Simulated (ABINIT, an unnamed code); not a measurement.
An input for ABINIT 10.8.3 (PtSeS (P3m1)):

```
acell 3*1.0 Angstrom
rprim 
  3.682483399834 -0.000000000008 0.000000000000
  -1.841241699910 3.189124173275 0.000000000000
  0.000000000000 0.000000000000 5.426380000000
ntypat 3
znucl 78 34 16
natom 3
typat 1 2 3
xred 
  0.333333333333 0.666666666667 0.008069000000
  -0.000000000000 0.000000000000 0.761670000000
  0.666666666667 0.333333333333 0.230261000000
pp_dirpath "pseudos"
pseudos "Pt.upf, Se.upf, S.upf"
ecut 39
ngkpt 6 6 4
nshiftk 1
shiftk 0 0 0
kptopt 1
chksymbreak 0
istwfk *1
occopt 1
irdwfk 1
optdriver 3
nband 62
ecuteps 4.2
inclvkb 2
awtr 1
symchi 1
indata_prefix "in"
outdata_prefix "out"
tmpdata_prefix "tmp"
```

```sh
OMP_NUM_THREADS=1 mpirun -n 4 abinit run.abi > log
```

Estimate wall time and host memory on 4 MPI ranks of Arm Neoverse N1, shared host.

It took 6.8 min; on shared hardware allow 3.4 min to 14 min. Peak host memory was 1.7 GiB.

[Paths, hosts, dates, memory and timing lines, banners, echoed tables and standing remarks are left out of the program output.]

[Logs are printed without paths, hosts, clocks, repeated set-up lines and the standing remarks that a program may print on its own settings, such as how far it seeks lower states.]

[Runs of the session that timed out or met a known fault of the program may be left out.]

[Hosts, paths, dates, database ids (printed as entryN), source tags and the programs' standing remarks are cut or masked in the printed files.]

[G0W0 gaps are taken among the corrected bands and points alone; a level outside them can change the order at an edge.]

[Where the unnamed code stands beside ABINIT at settings called matched, ABINIT's density can come from a denser mesh and the files from another edition; pairs whose starting gaps differed by over 0.03 eV were left out, so agreement reads better than it is.]
